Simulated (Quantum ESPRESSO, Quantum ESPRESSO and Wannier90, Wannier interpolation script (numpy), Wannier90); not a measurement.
# Fe3Si: intrinsic Hall effects

Wanted: a Wannier model of Fe3Si with spin–orbit coupling, checked against the run, and its Hall response.

Method: PBE, plane waves, spinors with spin–orbit coupling; Wannier interpolation, in Quantum ESPRESSO and Wannier90.

The database entry behind the starting cell is an old determination (1945), so it need not match the best structure at ambient conditions.

## Step 1: Set-up

Symmetry: Fm-3m, No. 225, cubic system. The conventional cell has a = 5.655 Å, b = 5.655 Å, c = 5.655 Å, α = 90.00°, β = 90.00°, γ = 90.00°. Nearest to Fe lie 8 Fe at 2.45 Å and 6 Si at 2.83 Å. Nearest to Fe lie 4 Si at 2.45 Å and 4 Fe at 2.45 Å. Nearest to Si lie 14 Fe at 2.45 to 2.83 Å. Farther neighbours are not listed.

The cell is taken from the Crystallography Open Database. 

## Step 2: Self-consistent run

Without spin–orbit coupling the anomalous Hall conductivity of a collinear magnet vanishes, so the run uses two-component states. It also sets the energy scale for the windows of the Wannier step. With the coupling on, the direction of the moments lowers the symmetry and decides which components may be finite.

Starting order: parallel moments, majority spin along (0.00, 0.00, 1.00).

Contents of scf.in:

```
&control
  calculation = 'scf', prefix = 'w', outdir = './tmp', pseudo_dir = './pseudo'
/
&system
  ibrav = 0, nat = 4, ntyp = 2
  ecutwfc = 77
  occupations = 'smearing', smearing = 'fd', degauss = 0.003675
  nbnd = 89
  noncolin = .true., lspinorb = .true.
  starting_magnetization(1) = 0.262, angle1(1) = 0.0000, angle2(1) = 0.0000
/
&electrons
  conv_thr = 1e-09, mixing_beta = 0.4, mixing_mode = 'plain', electron_maxstep = 100
/
CELL_PARAMETERS angstrom
 0.00000000 2.82750000 2.82750000
 2.82750000 0.00000000 2.82750000
 2.82750000 2.82750000 0.00000000
ATOMIC_SPECIES
 Fe 1.0 Fe.upf
 Si 1.0 Si.upf
ATOMIC_POSITIONS crystal
 Fe 0.50000000 0.50000000 0.50000000
 Fe 0.25000000 0.25000000 0.25000000
 Fe 0.75000000 0.75000000 0.75000000
 Si 0.00000000 0.00000000 0.00000000
K_POINTS automatic
 7 7 7 0 0 0
```

Launch:

```
$ OMP_NUM_THREADS=1 mpirun -n 4 pw.x -nk 4 -in scf.in > scf.out
```

The program printed:

```text
[excerpt: banner, timings and solver notes left out]
Program PWSCF v.7.5 starts
     bravais-lattice index     =            0
     lattice parameter (alat)  =       7.5564  a.u.
     unit-cell volume          =     305.0945 (a.u.)^3
     number of atoms/cell      =            4
     number of atomic types    =            2
     number of electrons       =        52.00
     number of Kohn-Sham states=           89
     kinetic-energy cutoff     =      77.0000  Ry
     charge density cutoff     =     308.0000  Ry
     scf convergence threshold =      1.0E-09
     mixing beta               =       0.4000
     number of iterations used =            8  plain     mixing
     Exchange-correlation= PBE
                           (   1   4   3   4   0   0   0)
     Noncollinear calculation with spin-orbit
     celldm(1)=   7.556427  celldm(2)=   0.000000  celldm(3)=   0.000000
     celldm(4)=   0.000000  celldm(5)=   0.000000  celldm(6)=   0.000000
     crystal axes: (cart. coord. in units of alat)
               a(1) = (   0.000000   0.707107   0.707107 )
               a(2) = (   0.707107   0.000000   0.707107 )
               a(3) = (   0.707107   0.707107   0.000000 )
     reciprocal axes: (cart. coord. in units 2 pi/alat)
               b(1) = ( -0.707107  0.707107  0.707107 )
               b(2) = (  0.707107 -0.707107  0.707107 )
               b(3) = (  0.707107  0.707107 -0.707107 )
     PseudoPot. # 1 for Fe read from file:
     ./pseudo/Fe.upf
     Pseudo is Norm-conserving + core correction, Zval = 16.0
     Generated using ONCVPSP code by D. R. Hamann
     PseudoPot. # 2 for Si read from file:
     ./pseudo/Si.upf
     Pseudo is Norm-conserving + core correction, Zval =  4.0
     Generated using ONCVPSP code by D. R. Hamann
     atomic species   valence    mass     pseudopotential
     Fe               16.00     1.00000     Fe( 1.00)
     Si                4.00     1.00000     Si( 1.00)
     16 Sym. Ops., with inversion, found
   Cartesian axes
     site n.     atom                  positions (alat units)
         1        Fe     tau(   1) = (   0.7071068   0.7071068   0.7071068  )
         2        Fe     tau(   2) = (   0.3535534   0.3535534   0.3535534  )
         3        Fe     tau(   3) = (   1.0606602   1.0606602   1.0606602  )
         4        Si     tau(   4) = (   0.0000000   0.0000000   0.0000000  )
     number of k points=    40  Fermi-Dirac smearing, width (Ry)=  0.0037
                       cart. coord. in units 2pi/alat
[... cut ...]
    15.9203  16.0080  16.0311  16.1270  16.2323  16.2792  16.7911  16.8234
    16.8646  16.9015  16.9910  17.4319  17.5677  17.7607  17.8619  18.5863
    18.7667  18.7821  18.9875  19.3275  19.5148  19.5300  22.7887  23.4985
    24.8374  25.0943  25.4735  25.6880  25.7183  26.1821  28.6656  28.8445
    28.8764  29.1588  31.1792  31.3709  31.9255  32.0212  32.9423  33.2018
    34.0546  34.4832  35.6464  35.7701  36.2035  36.4296  36.7085  36.9158
    37.5423
          k = 0.6061-0.0000-0.4041 (  3460 PWs)   bands (ev):
   -70.8947 -69.7987 -69.7979 -68.1859 -68.1855 -68.0306 -37.7070 -37.2621
   -36.6648 -36.6484 -36.5624 -36.2727 -36.2451 -35.4218 -35.4143 -34.4387
   -34.4219 -34.3902 -34.0590 -34.0076 -33.9436 -33.7369 -33.6817 -33.5173
     9.0191   9.0714  11.9041  11.9922  12.1521  12.2750  13.2054  13.6470
    13.6929  14.3178  14.6011  14.6847  14.8941  15.3249  15.4460  15.5119
    15.9213  16.0025  16.0290  16.1324  16.2262  16.2784  16.7785  16.8301
    16.8684  16.9066  16.9916  17.4320  17.5670  17.7599  17.8634  18.5893
    18.7643  18.7806  18.9842  19.3300  19.5105  19.5351  22.7885  23.4986
    24.8379  25.0927  25.4756  25.6936  25.7114  26.1823  28.6653  28.8474
    28.8737  29.1588  31.1793  31.3708  31.9254  32.0213  32.9422  33.2018
    34.0548  34.4831  35.6463  35.7701  36.2034  36.4299  36.7084  36.9158
    37.5424
     the Fermi energy is    17.6602 ev
!    total energy              =    -760.47369683 Ry
     estimated scf accuracy    <          2.5E-10 Ry
     smearing contrib. (-TS)   =      -0.00182454 Ry
     internal energy E=F+TS    =    -760.47187229 Ry
     The total energy is F=E-TS. E is the sum of the following terms:
     one-electron contribution =    -369.27438708 Ry
     hartree contribution      =     216.47145831 Ry
     xc contribution           =    -109.98606252 Ry
     ewald contribution        =    -497.68288100 Ry
     total magnetization       =    -0.00    -0.00     5.32 Bohr mag/cell
     absolute magnetization    =     5.86 Bohr mag/cell
     convergence has been achieved in  17 iterations
     XML data file, charge density, pseudopotentials, collected wavefunctions
     Called by init_run:
     Called by electrons:
     Called by c_bands:
     Called by *egterg:
     Called by h_psi:
                                        0.00s GPU  (     663 calls)
     General routines
     Parallel routines
=------------------------------------------------------------------------------=
   JOB DONE.
=------------------------------------------------------------------------------=
=------------------------------------------------------------------------------=
   JOB DONE.
=------------------------------------------------------------------------------=
```

Elapsed: 2.8 min, on 4 MPI ranks of Intel Xeon Platinum 8375C at 2.90GHz (Ice Lake), shared host.

Read from the output:

* Fermi energy: 17.66 eV
* magnetization: 0, 0, 5.32 μB
* absolute magnetization: 5.86 μB

Spin moment in the sphere by atom:

```csv
atom,x (μB),y (μB),z (μB),size
Fe1,0.00,0.00,2.60,2.60
Fe2,0.00,0.00,1.47,1.47
Fe3,0.00,0.00,1.47,1.47
Si4,0.00,0.00,-0.08,0.08
```

The run ends ferromagnetic, in the typed pattern.

## Step 3: States along a path

A path that lies mostly off the mesh serves as the test of the interpolation.

Contents of bands.in:

```
&control
  calculation = 'bands', prefix = 'w', outdir = './tmp', pseudo_dir = './pseudo', verbosity = 'low'
/
&system
  ibrav = 0, nat = 4, ntyp = 2
  ecutwfc = 77
  occupations = 'smearing', smearing = 'fd', degauss = 0.003675
  nbnd = 89
  noncolin = .true., lspinorb = .true.
  starting_magnetization(1) = 0.262, angle1(1) = 0.0000, angle2(1) = 0.0000
/
&electrons
  conv_thr = 1e-09, mixing_beta = 0.4, mixing_mode = 'plain', electron_maxstep = 100, diago_full_acc = .true.
/
CELL_PARAMETERS angstrom
 0.00000000 2.82750000 2.82750000
 2.82750000 0.00000000 2.82750000
 2.82750000 2.82750000 0.00000000
ATOMIC_SPECIES
 Fe 1.0 Fe.upf
 Si 1.0 Si.upf
ATOMIC_POSITIONS crystal
 Fe 0.50000000 0.50000000 0.50000000
 Fe 0.25000000 0.25000000 0.25000000
 Fe 0.75000000 0.75000000 0.75000000
 Si 0.00000000 0.00000000 0.00000000
K_POINTS crystal_b
6
 0.00000000 0.00000000 0.00000000 10
 0.50000000 0.00000000 0.50000000 10
 0.62500000 0.25000000 0.62500000 10
 0.37500000 0.37500000 0.75000000 10
 0.00000000 0.00000000 0.00000000 10
 0.50000000 0.50000000 0.50000000 10
```

Launch:

```
$ OMP_NUM_THREADS=1 mpirun -n 4 pw.x -nk 4 -in bands.in > bands.out
```

The program printed:

```text
[excerpt: banner, timings and solver notes left out]
[banner, memory and clock lines left out]
     bravais-lattice index     =            0
     lattice parameter (alat)  =       7.5564  a.u.
     unit-cell volume          =     305.0945 (a.u.)^3
     number of atoms/cell      =            4
     number of atomic types    =            2
     number of electrons       =        52.00
     number of Kohn-Sham states=           89
     kinetic-energy cutoff     =      77.0000  Ry
     charge density cutoff     =     308.0000  Ry
     Exchange-correlation= PBE
[...]
15.8737  15.8790  15.9832  16.1774  16.1916  16.2438  16.2601  16.8075
    16.8219  16.9424  17.1710  17.1925  17.2155  18.7967  18.8089  19.0277
    19.1583  19.1745  21.1275  21.1516  21.5265  21.9853  22.0764  22.1121
    22.3012  22.3366  22.7882  22.8122  25.7518  26.4354  28.7967  28.8162
    28.9442  28.9608  30.4606  30.7512  31.1000  31.2847  31.4681  31.5125
    31.9086  31.9523  36.9032  36.9422  37.0583  37.0978  38.9404  39.3233
    39.4677
     XML data file, pseudopotentials, collected wavefunctions
                                        0.00s GPU  (     513 calls)
                                        0.00s GPU  (     513 calls)
```

Elapsed: 94 s, on 4 MPI ranks; 6.2 min of CPU time.

## Step 4: Non-self-consistent run

This interface needs every point of a uniform mesh, without symmetry, and many empty states for the outer window.

Contents of nscf.in:

```
&control
  calculation = 'nscf', prefix = 'w', outdir = './tmp', pseudo_dir = './pseudo', verbosity = 'low'
/
&system
  ibrav = 0, nat = 4, ntyp = 2
  ecutwfc = 77
  occupations = 'smearing', smearing = 'fd', degauss = 0.003675
  nbnd = 150
  noncolin = .true., lspinorb = .true.
  starting_magnetization(1) = 0.262, angle1(1) = 0.0000, angle2(1) = 0.0000
  nosym = .true., noinv = .true.
/
&electrons
  conv_thr = 1e-09, mixing_beta = 0.4, mixing_mode = 'plain', electron_maxstep = 100, diago_full_acc = .true.
/
CELL_PARAMETERS angstrom
 0.00000000 2.82750000 2.82750000
 2.82750000 0.00000000 2.82750000
 2.82750000 2.82750000 0.00000000
ATOMIC_SPECIES
 Fe 1.0 Fe.upf
 Si 1.0 Si.upf
ATOMIC_POSITIONS crystal
 Fe 0.50000000 0.50000000 0.50000000
 Fe 0.25000000 0.25000000 0.25000000
 Fe 0.75000000 0.75000000 0.75000000
 Si 0.00000000 0.00000000 0.00000000
K_POINTS crystal
64
 0.0000000000 0.0000000000 0.0000000000 0.01562500
 0.0000000000 0.0000000000 0.2500000000 0.01562500
 0.0000000000 0.0000000000 0.5000000000 0.01562500
 ... (the rest of the uniform mesh)
```

Launch:

```
$ OMP_NUM_THREADS=1 mpirun -n 4 pw.x -nk 4 -in nscf.in > nscf.out
```

The program printed:

```text
[excerpt: banner, timings and solver notes left out]
[banner, memory and clock lines left out]
     bravais-lattice index     =            0
     lattice parameter (alat)  =       7.5564  a.u.
     unit-cell volume          =     305.0945 (a.u.)^3
     number of atoms/cell      =            4
     number of atomic types    =            2
     number of electrons       =        52.00
     number of Kohn-Sham states=          150
     kinetic-energy cutoff     =      77.0000  Ry
     charge density cutoff     =     308.0000  Ry
[...]
50.4699  50.4744  51.3533  51.3596  51.6206  51.6237  53.3213  53.4073
    53.4222  53.6646  53.6788  53.7848  54.9857  55.1928  56.9687  57.0123
    57.3431  57.3867  57.4478  57.6888  58.7175  58.7402  58.8777  58.9002
    59.5971  59.9071  62.3807  62.4119  62.6003  62.6673  62.7340  62.7568
    63.0341  63.0865  63.1081  63.1386  63.4148  63.5598
     the Fermi energy is    17.6782 ev
     (compare with:    17.6602 eV, computed in scf)
     XML data file, pseudopotentials, collected wavefunctions
                                        0.00s GPU  (     586 calls)
                                        0.00s GPU  (     586 calls)
```

It took 3.6 min on 4 MPI ranks; 14 min of CPU time.

## Step 5: Overlaps, projections and spin matrices

Overlaps between neighbouring points give spreads and the position operator; the spin matrices serve the spin current.

Contents of pw2wan.in:

```
&inputpp
  outdir = './tmp', prefix = 'w', seedname = 'w'
  write_mmn = .true., write_amn = .true., write_spn = .true., spn_formatted = .true.
/
```

Launch:

```
$ OMP_NUM_THREADS=1 mpirun -n 4 pw2wannier90.x -in pw2wan.in > pw2wannier90.out
```

The program printed:

```text
[excerpt: banner, timings and solver notes left out]
[banner, memory and clock lines left out]
     Reading nscf_save data
     ./tmp/w.save/
     IMPORTANT: XC functional enforced from input :
     Exchange-correlation= PBE
                           (   1   4   3   4   0   0   0)
     Any further DFT definition will be discarded
     Please, verify this is what you really want
     Reading collected, re-writing distributed wavefunctions
      Spin CASE ( non-collinear )
  Wannier mode is: standalone
  -----------------
  *** Reading nnkp
  -----------------
[...]
0.707107    0.707107    0.707107  1  1  1    1.000000
[... cut ...]
  *** Compute  A projections
  Number of local k points =       64
  AMN calculated
  ---------------
  *** Compute  M
  ---------------
  Number of local k points =       64
  MMN calculated
  ------------------
  *** Compute  Spin
  ------------------
  Number of local k points =       64
  SPIN calculated
  *** Orbital terms are not computed
  *** SHC terms are not computed
  ----------------
  *** Write bands
  ----------------
  *** Plot info is not printed
  *** Parity info is not printed
  ------------
  *** Stop pp
  ------------
     Internal routines:
     Internal routines:
```

The job ended after 58 s (4 MPI ranks).

## Step 6: Subspace and localisation

Wannier90 first disentangles the subspace, then fixes the gauge.

Contents of w.win:

```
num_wann = 62
num_bands = 126
exclude_bands = 1-24
dis_win_max = 60.82
dis_froz_max = 20.66
dis_num_iter = 200
dis_conv_tol = 1e-7
dis_mix_ratio = 0.8
num_iter = 200
conv_tol = 1e-6
conv_window = 4
num_print_cycles = 50
guiding_centres = true
spinors = true
spn_formatted = true
write_u_matrices = true
begin projections
f=0.500000,0.500000,0.500000:s;p;d
f=0.250000,0.250000,0.250000:s;p;d
f=0.750000,0.750000,0.750000:s;p;d
f=0.000000,0.000000,0.000000:s;p
end projections
begin unit_cell_cart
ang
 0.00000000 2.82750000 2.82750000
 2.82750000 0.00000000 2.82750000
 2.82750000 2.82750000 0.00000000
end unit_cell_cart
begin atoms_frac
Fe 0.50000000 0.50000000 0.50000000
Fe 0.25000000 0.25000000 0.25000000
Fe 0.75000000 0.75000000 0.75000000
Si 0.00000000 0.00000000 0.00000000
end atoms_frac
mp_grid = 4 4 4
begin kpoints
 0.0000000000 0.0000000000 0.0000000000
 0.0000000000 0.0000000000 0.2500000000
 0.0000000000 0.0000000000 0.5000000000
 ... (the rest of the uniform mesh)
end kpoints
```

Launch:

```
$ OMP_NUM_THREADS=1 mpirun -n 4 wannier90.x w > wannier90.out
```

The program printed:

```text
[excerpt: banners, tables of k-points and intermediate centres left out]
                                    SYSTEM
                                    ------
                              Lattice Vectors (Ang)
                    a_1     0.000000   2.827500   2.827500
                    a_2     2.827500   0.000000   2.827500
                    a_3     2.827500   2.827500   0.000000
                   Unit Cell Volume:      45.21035  (Ang^3)
                        Reciprocal-Space Vectors (Ang^-1)
                    b_1    -1.111085   1.111085   1.111085
                    b_2     1.111085  -1.111085   1.111085
                    b_3     1.111085   1.111085  -1.111085
 *----------------------------------------------------------------------------*
 |   Site       Fractional Coordinate          Cartesian Coordinate (Ang)     |
 +----------------------------------------------------------------------------+
 | fe   1   0.50000   0.50000   0.50000   |    2.82750   2.82750   2.82750    |
 | fe   2   0.25000   0.25000   0.25000   |    1.41375   1.41375   1.41375    |
 | fe   3   0.75000   0.75000   0.75000   |    4.24125   4.24125   4.24125    |
 | si   1   0.00000   0.00000   0.00000   |    0.00000   0.00000   0.00000    |
 *----------------------------------------------------------------------------*
                                ------------
                                K-POINT GRID
                                ------------
             Grid size =  4 x  4 x  4      Total points =   64
 *---------------------------------- MAIN ------------------------------------*
 |  Number of Wannier Functions               :                62             |
[... cut ...]
  WF centre and spread   30  (  1.412339,  1.410205,  1.405238 )     0.52484064
  WF centre and spread   31  (  1.417536,  1.423161,  1.420905 )     0.50627672
  WF centre and spread   32  (  1.440761,  1.402580,  1.423293 )     0.52582104
  WF centre and spread   33  (  1.409861,  1.436020,  1.415567 )     0.52858400
  WF centre and spread   34  (  1.387571,  1.413336,  1.413515 )     0.57852795
  WF centre and spread   35  (  1.425338,  1.399681,  1.447892 )     0.50750383
  WF centre and spread   36  (  1.416691,  1.422770,  1.413185 )     0.52463752
  WF centre and spread   37  (  4.742523,  4.740530,  4.736623 )     0.88512593
  WF centre and spread   38  (  3.728527,  3.729097,  4.753292 )     0.89540684
  WF centre and spread   39  (  4.738975,  3.743744,  3.740640 )     0.88221048
  WF centre and spread   40  (  4.752562,  4.752768,  4.755112 )     0.89526110
  WF centre and spread   41  (  3.741127,  4.739285,  3.743492 )     0.88262379
  WF centre and spread   42  (  4.756487,  3.728601,  3.731665 )     0.89388715
  WF centre and spread   43  (  3.743358,  3.739663,  4.738165 )     0.88285867
  WF centre and spread   44  (  3.728780,  4.756268,  3.731854 )     0.89809772
  WF centre and spread   45  (  4.237088,  4.226787,  4.287801 )     0.52699437
  WF centre and spread   46  (  4.243657,  4.243491,  4.194255 )     0.57655633
  WF centre and spread   47  (  4.231867,  4.239907,  4.245453 )     0.50740294
  WF centre and spread   48  (  4.231906,  4.248948,  4.241307 )     0.52499122
  WF centre and spread   49  (  4.246468,  4.250870,  4.234111 )     0.50628527
  WF centre and spread   50  (  4.244150,  4.232094,  4.242732 )     0.52476317
  WF centre and spread   51  (  4.236224,  4.263786,  4.239218 )     0.52856682
  WF centre and spread   52  (  4.231926,  4.226456,  4.241990 )     0.57944514
  WF centre and spread   53  (  4.253570,  4.226700,  4.205676 )     0.50758700
  WF centre and spread   54  (  4.253189,  4.253465,  4.279108 )     0.52682472
  WF centre and spread   55  ( -0.297331, -0.226304, -0.277491 )     0.88780519
  WF centre and spread   56  (  0.183671, -0.211558,  0.373647 )     0.88746264
  WF centre and spread   57  ( -0.087677, -0.112873,  0.442834 )     0.88680033
  WF centre and spread   58  (  0.174804, -0.195416, -0.386479 )     0.88740945
  WF centre and spread   59  (  0.435118, -0.123297, -0.109600 )     0.88682437
  WF centre and spread   60  ( -0.464124, -0.050642,  0.004528 )     0.88668899
  WF centre and spread   61  ( -0.052757,  0.458548, -0.058804 )     0.88659587
  WF centre and spread   62  (  0.110125,  0.453700,  0.008585 )     0.88675640
  Sum of centres and spreads (152.686732,152.676875,152.682094 )    45.87656911
         Spreads (Ang^2)       Omega I      =    37.651946011
        ================       Omega D      =     0.000764842
                               Omega OD     =     8.223858262
    Final Spread (Ang^2)       Omega Total  =    45.876569114
 Writing checkpoint file w.chk... done
 *---------------------------------------------------------------------------*
 |                               PLOTTING                                    |
 *---------------------------------------------------------------------------*
 *===========================================================================*
 *===========================================================================*
 All done: wannier90 exiting
```

This step gave:

- gauge-invariant spread: 37.65 Å²
- diagonal spread: 7.65e-4 Å²
- off-diagonal spread: 8.224 Å²
- total spread: 45.88 Å²

[end of part 1 of 4]

[Logs and program files are shortened in this print: banners, set-up blocks, solver, clock and traceback lines can be left out without a mark of their own.]

[Logs are printed without paths, hosts, clocks, repeated set-up lines and the standing remarks that a program may print on its own settings, such as how far it seeks lower states.]

[Hosts, paths, dates, database ids (printed as entryN), source tags and the programs' standing remarks are cut or masked in the printed files.]

[Where a cell is said to come from a database of computed structures, the database is the Materials Project.]

[Lattice constants of own cells that a recipe calls measured were typed without a cited source.]
